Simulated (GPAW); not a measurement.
# A GW chain in GPAW: TiO2 (Anatase)

How does a plane-wave GW calculation on TiO2 (Anatase) run from the first input to the gap?

Calculated with GPAW 26.7.0; LDA and many-body steps on it, plane waves.

**The experiments to reproduce.**

- Gap 3.22 eV: optical gap from modified Kubelka-Munk plot, exponent 1/2 (indirect); diffuse reflectance UV-Vis; powder (commercial anatase powder, 20 nm crystallites) (“Olive Leaves as Biotemplates for Enhanced Solar-Light Harvesting by a Titania-Based Solid”, 2020, pmc:7353264).

- Gap 3.3 eV: optical gap from Kubelka-Munk plot; UV-vis diffuse reflectance; powder (commercial anatase powder) (“Structure, light absorption properties and photocatalytic activity of carbon-containing titania nanocomposites synthesized via a facile sol–gel method”, 2022, pmc:9404286).

- Gap 3.17 eV: gap from valence band edge and flat band potential; valence-band XPS and Mott-Schottky plots; film (“Enhancement of Titania Photoanode Performance by Sandwiching Copper between Two Titania Layers”, 2020, pmc:7579609).

- Gap 3.18 ± 0.03 eV: direct optical gap from Kubelka-Munk plot; UV-Vis diffuse reflectance; 300 K; powder (“Effect of Ethylene Glycol: Citric Acid Molar Ratio and pH on the Morphology, Vibrational, Optical and Electronic Properties of TiO2 and CuO Powders Synthesized by Pechini Method”, 2022, pmc:9369947).

- Gap 3.98 eV: direct quasiparticle gap around Gamma; experiment quoted from earlier work; bulk crystal (anatase, value from earlier experiment) (quoted in “Giant exciton Mott density in anatase TiO2”, 2020, arxiv:2007.10051).

This is a selection; 13 further reports are not listed.

This is a report of a sequence of runs, with most program output left out.

### Step 1. The starting structure

Symmetry: I4_1/amd, No. 141, tetragonal system. Conventional cell: a = 3.784 Å, b = 3.784 Å, c = 9.515 Å, α = 90.00°, β = 90.00°, γ = 90.00°. Nearest to Ti lie 6 O at 1.93 to 1.98 Å. Nearest to O lie 3 Ti at 1.93 to 1.98 Å. Farther neighbours and most contacts between anions are not listed.

Structure file:

```
Ti O
1.0
    -1.89210    1.89210    4.75730
     1.89210   -1.89210    4.75730
     1.89210    1.89210   -4.75730
Ti O
2 4
Direct
  0.00000 0.00000 0.00000
  0.75000 0.25000 0.50000
  0.20810 0.20810 0.00000
  0.95810 0.45810 0.50000
  0.54190 0.04190 0.50000
  0.79190 0.79190 0.00000
```

The cell and positions come from the Crystallography Open Database and are kept as given unless a step says otherwise.

### Step 2. Ground state

This step: GPAW 26.7.0; DFT, LDA, plane waves, PAW.

The ground-state density comes first.

Input file run.py:

```python
import json
import numpy as np
from gpaw.mpi import world
from ase import Atoms
from gpaw import GPAW, PW, FermiDirac

atoms = Atoms(['Ti', 'Ti', 'O', 'O', 'O', 'O'],
    cell=[[-1.8921000000, 1.8921000000, 4.7573000000],
      [1.8921000000, -1.8921000000, 4.7573000000],
      [1.8921000000, 1.8921000000, -4.7573000000]],
    scaled_positions=[[0.0000000000, 0.0000000000, 0.0000000000],
      [0.7500000000, 0.2500000000, 0.5000000000],
      [0.2081000000, 0.2081000000, 0.0000000000],
      [0.9581000000, 0.4581000000, 0.5000000000],
      [0.5419000000, 0.0419000000, 0.5000000000],
      [0.7919000000, 0.7919000000, 0.0000000000]],
    pbc=(True, True, True))
calc = GPAW(mode=PW(600),
    xc='LDA',
    kpts={'size': (8, 8, 8), 'gamma': True},
    occupations=FermiDirac(0.001),
    nbands=-9,
    convergence={'density': 1e-6, 'bands': -3},
    maxiter=100,
    txt='gs.txt')
atoms.calc = calc
res = {'energy': atoms.get_potential_energy()}
kpts = calc.get_ibz_k_points()
res['kpts'] = kpts
res['eigenvalues'] = [calc.get_eigenvalues(kpt=k) for k in range(len(kpts))]
res['n_electrons'] = calc.get_number_of_electrons()
calc.write('gs.gpw')

if world.rank == 0:
    with open('result.json', 'w') as f:
        json.dump(res, f, default=lambda x: x.tolist())
```

Launch:

```bash
$ mpirun -n 8 gpaw python run.py
```

Run time: 21 s. Hardware: 8 MPI ranks of Arm Neoverse V1, shared host; peak memory 1.8 GiB; 2.8 min of CPU time.

Numbers from this step:

| Item | Value |
| --- | --- |
| total energy | -57.2272 eV |
| gap | 2.066 eV |
| k of the valence top | 0.375, -0.375, 0 |
| k of the conduction bottom | 0, 0, 0 |
| least direct gap | 2.376 eV |

The gap is indirect, with the least direct gap 0.31 eV higher.

### Step 3. Bands along the symmetry lines

The cheap functional maps the bands first; the places of the edges decide which points the dearer methods must see.

Input file run.py:

```python
import json
import numpy as np
from gpaw.mpi import world
from gpaw import GPAW

path = [[0.000000, 0.000000, 0.000000],
    [0.000000, 0.000000, 0.062500],
    [0.000000, 0.000000, 0.125000],
    [0.000000, 0.000000, 0.187500],
    [0.000000, 0.000000, 0.250000],
    [0.000000, 0.000000, 0.312500],
    [0.000000, 0.000000, 0.375000],
    [0.000000, 0.000000, 0.437500],
    [0.000000, 0.000000, 0.500000],
    [0.031250, 0.031250, 0.468750],
    [0.062500, 0.062500, 0.437500],
    [0.093750, 0.093750, 0.406250],
    [0.125000, 0.125000, 0.375000],
    [0.156250, 0.156250, 0.343750],
    [0.187500, 0.187500, 0.312500],
    [0.218750, 0.218750, 0.281250],
    [0.250000, 0.250000, 0.250000],
    [0.218750, 0.281250, 0.218750],
    [0.187500, 0.312500, 0.187500],
    [0.156250, 0.343750, 0.156250],
    [0.125000, 0.375000, 0.125000],
    [0.093750, 0.406250, 0.093750],
    [0.062500, 0.437500, 0.062500],
    [0.031250, 0.468750, 0.031250],
    [0.000000, 0.500000, 0.000000],
    [0.000000, 0.437500, 0.000000],
    [0.000000, 0.375000, 0.000000],
    [0.000000, 0.312500, 0.000000],
    [0.000000, 0.250000, 0.000000],
    [0.000000, 0.187500, 0.000000],
    [0.000000, 0.125000, 0.000000],
    [0.000000, 0.062500, 0.000000],
    [0.000000, 0.000000, 0.000000],
    [0.062500, 0.062500, -0.062500],
    [0.125000, 0.125000, -0.125000],
    [0.187500, 0.187500, -0.187500],
    [0.250000, 0.250000, -0.250000],
    [0.312500, 0.312500, -0.312500],
    [0.375000, 0.375000, -0.375000],
    [0.437500, 0.437500, -0.437500],
    [0.500000, 0.500000, -0.500000],
    [0.473693, 0.526307, -0.473693],
    [0.447387, 0.552613, -0.447387],
    [0.421080, 0.578920, -0.421080],
    [0.394773, 0.605227, -0.394773],
    [0.368467, 0.631533, -0.368467],
    [0.342160, 0.657840, -0.342160],
    [0.315853, 0.684147, -0.315853],
    [0.289546, 0.710454, -0.289546],
    [-0.289546, 0.289546, 0.289546],
    [-0.253353, 0.253353, 0.253353],
    [-0.217160, 0.217160, 0.217160],
    [-0.180967, 0.180967, 0.180967],
    [-0.144773, 0.144773, 0.144773],
    [-0.108580, 0.108580, 0.108580],
    [-0.072387, 0.072387, 0.072387],
    [-0.036193, 0.036193, 0.036193],
    [0.000000, 0.000000, 0.000000],
    [0.000000, 0.000000, 0.500000],
    [-0.009887, 0.009887, 0.500000],
    [-0.019773, 0.019773, 0.500000],
    [-0.029660, 0.029660, 0.500000],
    [-0.039546, 0.039546, 0.500000],
    [-0.049433, 0.049433, 0.500000],
    [-0.059320, 0.059320, 0.500000],
    [-0.069206, 0.069206, 0.500000],
    [-0.079093, 0.079093, 0.500000],
    [0.500000, 0.500000, -0.079093],
    [0.500000, 0.500000, -0.131706],
    [0.500000, 0.500000, -0.184320],
    [0.500000, 0.500000, -0.236933],
    [0.500000, 0.500000, -0.289546],
    [0.500000, 0.500000, -0.342160],
    [0.500000, 0.500000, -0.394773],
    [0.500000, 0.500000, -0.447387],
    [0.500000, 0.500000, -0.500000]]
calc = GPAW('gs.gpw').fixed_density(kpts=path,
    symmetry='off',
    nbands=34,
    convergence={'bands': 30},
    txt='bands.txt')
res = {}
kpts = calc.get_ibz_k_points()
res['kpts'] = kpts
res['eigenvalues'] = [calc.get_eigenvalues(kpt=k) for k in range(len(kpts))]
res['n_electrons'] = calc.get_number_of_electrons()

if world.rank == 0:
    with open('result.json', 'w') as f:
        json.dump(res, f, default=lambda x: x.tolist())
```

Launch:

```bash
$ mpirun -n 8 gpaw python run.py
```

Elapsed: 17 s, on 8 MPI ranks; peak memory 2 GiB.

This step gave:

```
gap                        : 2.020 eV
k of the valence top       : 0, 0, 0.4375
k of the conduction bottom : 0, 0, 0
least direct gap           : 2.376 eV
```

The gap is 2.020 eV, −0.047 eV from the run before at this level.

The electronic bands at the labelled points (eV, zero at the top of the highest filled band):

```csv
point,band 21,band 22,band 23,band 24,band 25,band 26,band 27,band 28
Γ,-0.78,-0.78,-0.49,-0.49,2.02,2.79,3.94,3.94
halfway,-1.86,-0.99,-0.62,-0.26,2.92,3.09,3.46,3.70
X,-2.11,-2.11,-0.05,-0.05,3.30,3.30,3.80,3.80
halfway,-1.84,-1.84,-0.15,-0.15,3.38,3.38,3.73,3.73
P,-1.63,-1.63,-0.26,-0.26,3.54,3.54,3.57,3.57
halfway,-1.92,-0.99,-0.61,-0.37,3.10,3.23,3.64,3.66
N,-2.01,-0.99,-0.85,-0.65,3.18,3.50,3.53,3.63
halfway,-1.40,-0.82,-0.79,-0.53,2.90,3.18,3.29,3.57
Γ,-0.78,-0.78,-0.49,-0.49,2.02,2.79,3.94,3.94
halfway,-1.09,-1.09,-0.25,-0.25,2.13,2.67,3.78,3.78
M,-1.28,-1.28,-0.14,-0.14,2.39,2.39,3.73,3.73
halfway,-1.34,-0.73,-0.63,-0.58,2.66,3.15,3.37,3.50
S,-1.22,-0.95,-0.94,-0.83,3.15,3.43,3.54,3.60
jump to S0,-1.22,-0.95,-0.94,-0.83,3.15,3.43,3.54,3.60
halfway,-1.54,-0.95,-0.84,-0.58,3.06,3.27,3.30,3.59
Γ,-0.78,-0.78,-0.49,-0.49,2.02,2.79,3.94,3.94
jump to X,-2.11,-2.11,-0.05,-0.05,3.30,3.30,3.80,3.80
halfway,-2.07,-2.07,-0.06,-0.06,3.29,3.29,3.78,3.78
R,-1.95,-1.95,-0.09,-0.09,3.27,3.27,3.74,3.74
jump to G,-1.95,-1.95,-0.09,-0.09,3.27,3.27,3.74,3.74
halfway,-1.12,-1.12,-0.55,-0.55,2.99,2.99,3.51,3.51
M,-1.28,-1.28,-0.14,-0.14,2.39,2.39,3.73,3.73
```

### Step 4. Empty states on the mesh, 6×6×6 mesh, 91 bands

The sums over transitions need many empty states on a uniform mesh; this step solves for them.

Input file run.py:

```python
import json
import numpy as np
from gpaw.mpi import world
from gpaw import GPAW

calc = GPAW('gs.gpw').fixed_density(kpts={'size': (6, 6, 6), 'gamma': True},
    nbands=106,
    convergence={'bands': 91},
    txt='nscf.txt')
calc.write('full.gpw', mode='all')
res = {}
kpts = calc.get_ibz_k_points()
res['kpts'] = kpts
res['eigenvalues'] = [calc.get_eigenvalues(kpt=k) for k in range(len(kpts))]
res['n_electrons'] = calc.get_number_of_electrons()

if world.rank == 0:
    with open('result.json', 'w') as f:
        json.dump(res, f, default=lambda x: x.tolist())
```

Launch:

```bash
$ mpirun -n 8 gpaw python run.py
```

Elapsed: 29 s, on 8 MPI ranks; peak memory 2 GiB.

This step gave:

* gap: 2.069 eV
* k of the valence top: 0.5, 0.5, 0
* k of the conduction bottom: 0, 0, 0
* least direct gap: 2.388 eV
* k points computed: 30
* lowest point of the top converged band, above the valence top: 48.74 eV

On this mesh the gap is 2.069 eV.

### Step 5. Screening and self-energy, 6×6×6 mesh, 81 bands, screening to 65 eV

Now the one-shot GW correction: screening in the RPA, then the self-energy of the levels asked for.

This step: G0W0 on LDA, plane waves, PAW.

Input file run.py:

```python
import json
import numpy as np
from gpaw.mpi import world
from gpaw.response.g0w0 import G0W0

gw = G0W0('full.gpw',
    filename='gw',
    kpts=[0, 14, 26],
    bands=(22, 26),
    ecut=65,
    nbands=81,
    integrate_gamma='WS',
    ppa=True)
gw.calculate()
res = {mode: {k: v for k, v in r.items() if k != 'sigma_eskwn'}
       for mode, r in gw.all_results.items()}

if world.rank == 0:
    with open('result.json', 'w') as f:
        json.dump(res, f, default=lambda x: x.tolist())
```

Launch:

```bash
$ mpirun -n 8 gpaw python run.py
```

Elapsed: 4.5 min, on 8 MPI ranks; peak memory 5.3 GiB; 36 min of CPU time.

Numbers from this step:

```yaml
g0w0_gap_on_the_points_computed: 4.011 eV
least_direct_g0w0_gap_on_the_computed_points: 4.331 eV
z_at_the_valence_top: 0.7580
z_at_the_conduction_bottom: 0.7769
starting_gap_on_the_mesh: 2.069 eV
k_of_the_valence_top: 0.5, 0.5, 0
k_of_the_conduction_bottom: 0, 0, 0
```

The gap on the mesh goes from 2.07 eV to 4.01 eV, a correction of +1.94 eV.

Limits: finite bands, cutoff and mesh. v1 is the top filled band, c1 the lowest empty one. The levels before and after the correction (eV, zero at the valence-band top of each column):

|  | conduction bottom | valence top |
| --- | --- | --- |
| Kohn-Sham | 2.07 | 0.00 |
| G0W0 | 4.01 | 0.00 |

```
                       level  energy (eV)
Kohn-Sham            Γ v2-v1       -0.445
Kohn-Sham               Γ c1        2.069
Kohn-Sham               Γ c2        2.841
Kohn-Sham  (0.5 0.5 0) v2-v1        0.000
Kohn-Sham  (0.5 0.5 0) c1-c2        3.349
     G0W0            Γ v2-v1       -0.516
     G0W0               Γ c1        4.011
     G0W0               Γ c2        4.967
     G0W0  (0.5 0.5 0) v2-v1        0.000
     G0W0  (0.5 0.5 0) c1-c2        5.520
```

### Step 6. Where the time went

Times are wall times on 8 MPI ranks of Arm Neoverse V1, shared host, good to a factor of about two.

| step | time | share | memory (GiB) |
| --- | --- | --- | --- |
| ground state | 21 s | 6 % | 1.8 |
| bands along the symmetry lines | 17 s | 5 % | 2.0 |
| empty states on the mesh | 29 s | 9 % | 2.0 |
| screening and self-energy | 4.5 min | 80 % | 5.3 |

### Step 7. Results

| Property | Result |
| --- | --- |
| LDA gap | 2.02 eV, indirect |
| G0W0 gap on the mesh | 4.01 eV |
| G0W0 gap over the zone (rigid shift) | 3.96 eV |
| GW settings | 6×6×6 mesh, 81 bands, screening to 65 eV, Godby-Needs plasmon pole |
| known limits | not at the basis limit |

G0W0 moves the gap on the mesh from 2.07 eV to 4.01 eV (+1.94 eV), with Z of 0.76 and 0.78 at the edges. The mesh misses the band edges by 0.05 eV in all; a rigid shift gives 3.96 eV for the zone. Only 3 of the mesh's irreducible points were corrected, so a valley elsewhere could overtake. The dearest step here is «screening and self-energy». Against experiment, by G0W0@LDA: the gap of 3.96 eV lies +0.74 eV from the measured 3.22 eV (indirect, 2020); the gap of 3.96 eV lies +0.66 eV from the measured 3.3 eV (optical, 2022); the gap of 3.96 eV lies +0.79 eV from the measured 3.17 eV (kind not stated, 2020); the direct gap of 4.33 eV lies +1.15 eV from the measured 3.18 ± 0.03 eV (direct, 300 K, 2022); the direct gap of 4.33 eV lies +0.35 eV from the measured 3.98 eV (electronic, quoted 2020). An exciton line or allowed optical edge lies below the quasiparticle gap by the binding energy; a forbidden edge can push the onset above it. The calculation has static nuclei and no excitons; a measured gap holds zero-point and thermal motion, which mostly lowers it. A miss this large is more than these effects usually give: tightly bound excitons can cover part of it, absorption edges can read low, one-shot GW can overshoot, and the runs shown don't tell these apart. Bands and cutoff are finite, so the gap is not at the basis limit. The miss can reach some tenths of an eV and take either sign; the mesh is an error of its own. These stock PAW sets were not made for GW. In the G0W0 run levels were corrected at 3 k points alone, so a gap called «on the mesh» is the least over those, and an edge elsewhere would be missed.

[Paths, hosts, dates, memory and timing lines, banners, echoed tables and standing remarks are left out of the program output.]

[Logs are printed without paths, hosts, clocks, repeated set-up lines and the standing remarks that a program may print on its own settings, such as how far it seeks lower states.]

[Runs of the session that timed out or met a known fault of the program may be left out.]

[Hosts, paths, dates, database ids (printed as entryN), source tags and the programs' standing remarks are cut or masked in the printed files.]
